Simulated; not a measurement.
**Magnetic state of Cr (Chromium) from several starts**

Aim: find out whether Cr (Chromium) carries moments, and which collinear order costs least.

Main program and level: unnamed code; PBE; plane-wave spin-polarised DFT, collinear, default PAW files, self-consistent single point.

### 1. The starting structure

It takes space group Im-3m (No. 229, cubic). The conventional cell has a = 2.884 Å, b = 2.884 Å, c = 2.884 Å, α = 90.00°, β = 90.00°, γ = 90.00°. Nearest to Cr lie 8 Cr at 2.50 Å.

### 2. Run 1 (ferro +)

The density is converged from the given moments; the state reached depends on that start.

All moments start parallel, the simplest order.

input.yaml reads:

```yaml
crystal:
  lattice:
    - [-1.44195, 1.44195, 1.44195]
    - [1.44195, -1.44195, 1.44195]
    - [1.44195, 1.44195, -1.44195]
  atoms:
    - { symbol: Cr, position: [0.0, 0.0, 0.0], spin: 2.5 }
magnetization:
  spin_polarized: true
kpoints:
  mp_grid: { grid: [16, 16, 16] }
hamiltonian:
  xc: pbe
scf:
  occupations: { method: fermi_dirac, width: 0.05 }
checkpoint:
  write: ground.run
  compress: false
  write_wavefunctions: false
  write_every: 100000
```

Run with:

```console
$ dft run input.yaml --threads 2 --pin off --max-ram 5120MiB --backend cpu --events-out ev --progress --plain --runs-dir out
```

The runs that follow: run 2 (antiferro q=(1/2,1/2,1/2) +−); start 3: antiferro q=(0,0,1/2) +−; ranking. Settings of the main run: cutoff 420 eV, 16×16×16 k-mesh, Fermi-Dirac occupations, smearing width 0.05 eV.

What does the calculation give for the largest site moment in that state?

Of the runs that finished, the antiferromagnetic state from the start «antiferro q=(1/2,1/2,1/2) +−» lies lowest, with moments up to 1.13 μB, 20 meV a magnetic atom below the next, a non-magnetic state. That difference is the free energy gained by forming the moments at this smearing; at zero width it is larger. 2 of 3 starts lost or turned typed moments, so their energies belong to the state reached, not the one typed.

| Item | Value |
| --- | --- |
| lowest state found | antiferromagnetic (started as antiferro q=(1/2,1/2,1/2) +−) |
| largest site moment in that state | 1.13 μB |
| net moment a cell in that state | 0 μB |
| next state | non-magnetic, 20.1 meV a magnetic atom higher |

Measured cost of this study's runs, whether or not they are used above (SCF, PBE, spin-polarised, Cr, cutoff 420 eV), all on 2 threads of Arm Neoverse V2, shared host:

| atoms | k-mesh | wall time |
| --- | --- | --- |
| 1 | 16×16×16 | 1.7 s |
| 2 | 8×16×16 | 2.5 s |
| 2 | 16×16×8 | 14 s |

[Logs and program files are shortened in this print: banners, set-up blocks, solver, clock and traceback lines can be left out without a mark of their own.]

[Logs are printed without paths, hosts, clocks, repeated set-up lines and the standing remarks that a program may print on its own settings, such as how far it seeks lower states.]

[Hosts, paths, dates, database ids (printed as entryN), source tags and the programs' standing remarks are cut or masked in the printed files.]

[Where a cell is said to come from a database of computed structures, the database is the Materials Project.]
